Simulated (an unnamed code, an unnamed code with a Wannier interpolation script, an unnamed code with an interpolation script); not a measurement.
A series of runs on SrTiO3 (Tausonite).

```
Sr Ti O
1.0
     3.90528    0.00000    0.00000
     0.00000    3.90528    0.00000
     0.00000    0.00000    3.90528
Sr Ti O
1 1 3
Direct
  0.50000 0.50000 0.50000
  0.00000 0.00000 0.00000
  0.50000 0.00000 0.00000
  0.00000 0.50000 0.00000
  0.00000 0.00000 0.50000
```

Geometry: measured cell, hydrostatic strain, ions relaxed with LDA. The runs that relaxed it are not among those shown. PAW set soft_2, made with PBE.

Wannier-interpolated G0W0 bands on LDA under hydrostatic strain (4×4×4 mesh, 273 empty bands, screening to 160 eV); levels count from the valence top. The strain is equal on all axes where it is called hydrostatic, and the count of bands follows a fixed energy. Program: unnamed code.

```csv
run,strain (%),LDA gap (eV),G0W0 gap (eV)
-2 %,-2,1.868,3.634
-1 %,-1,1.816,3.552
+0 %,0,1.763,3.465
+2 %,2,1.657,3.283
```

Q: Fit the last column against the strain by a straight line and predict the withheld run, +1 % (strain = 1). How good is the prediction?

Least squares: the means are x = -0.25 and y = 3.483 eV; Σ(x − x̄)(y − ȳ) = -0.7705 and Σ(x − x̄)² = 8.75, so the slope is -0.08806.

G0W0: 3.461 −0.0881 x eV, with an r.m.s. residual of 0.003 eV. It predicts 3.373 eV; the run gave 3.375 eV, a miss of +0.002 eV, 1 % of the range of the series. The prediction is good.

The slopes are −53 (LDA) and −88 (G0W0) meV per % of length; a third of that, times 100, is the volume deformation potential of the gap, -2.9 eV in G0W0.

Limits: not at the basis limit; no spin-orbit coupling; coarse k mesh.

Measured cost of this study's runs, whether or not they are used above (unnamed code, LDA, SrTiO3, 5 atoms, k-mesh 4×4×4, cutoff 420 eV), all on 1 × NVIDIA GB200 with 16 threads of Arm Neoverse V2, shared host:

| run | empty bands | screening cutoff | frequencies | runs | wall time |
| --- | --- | --- | --- | --- | --- |
| SCF and bands | – | – | – | 5 | 1.4 to 1.6 s each |
| SCF and Wannier overlaps | – | – | – | 5 | 3 to 3.2 s each |
| G0W0 | 273 | 160 eV | contour deformation | 1 | 3 s |
| G0W0 | 282 | 160 eV | contour deformation | 1 | 4 s |
| G0W0 | 265 | 160 eV | contour deformation | 1 | 3.7 s |
| G0W0 | 290 | 160 eV | contour deformation | 1 | 3.4 s |
| G0W0 | 257 | 160 eV | contour deformation | 1 | 2.9 s |

[Paths, hosts, dates, memory and timing lines, banners, echoed tables and standing remarks are left out of the program output.]

[Logs are printed without paths, hosts, clocks, repeated set-up lines and the standing remarks that a program may print on its own settings, such as how far it seeks lower states.]

[Runs of the session that timed out or met a known fault of the program may be left out.]

[Hosts, paths, dates, database ids (printed as entryN), source tags and the programs' standing remarks are cut or masked in the printed files.]
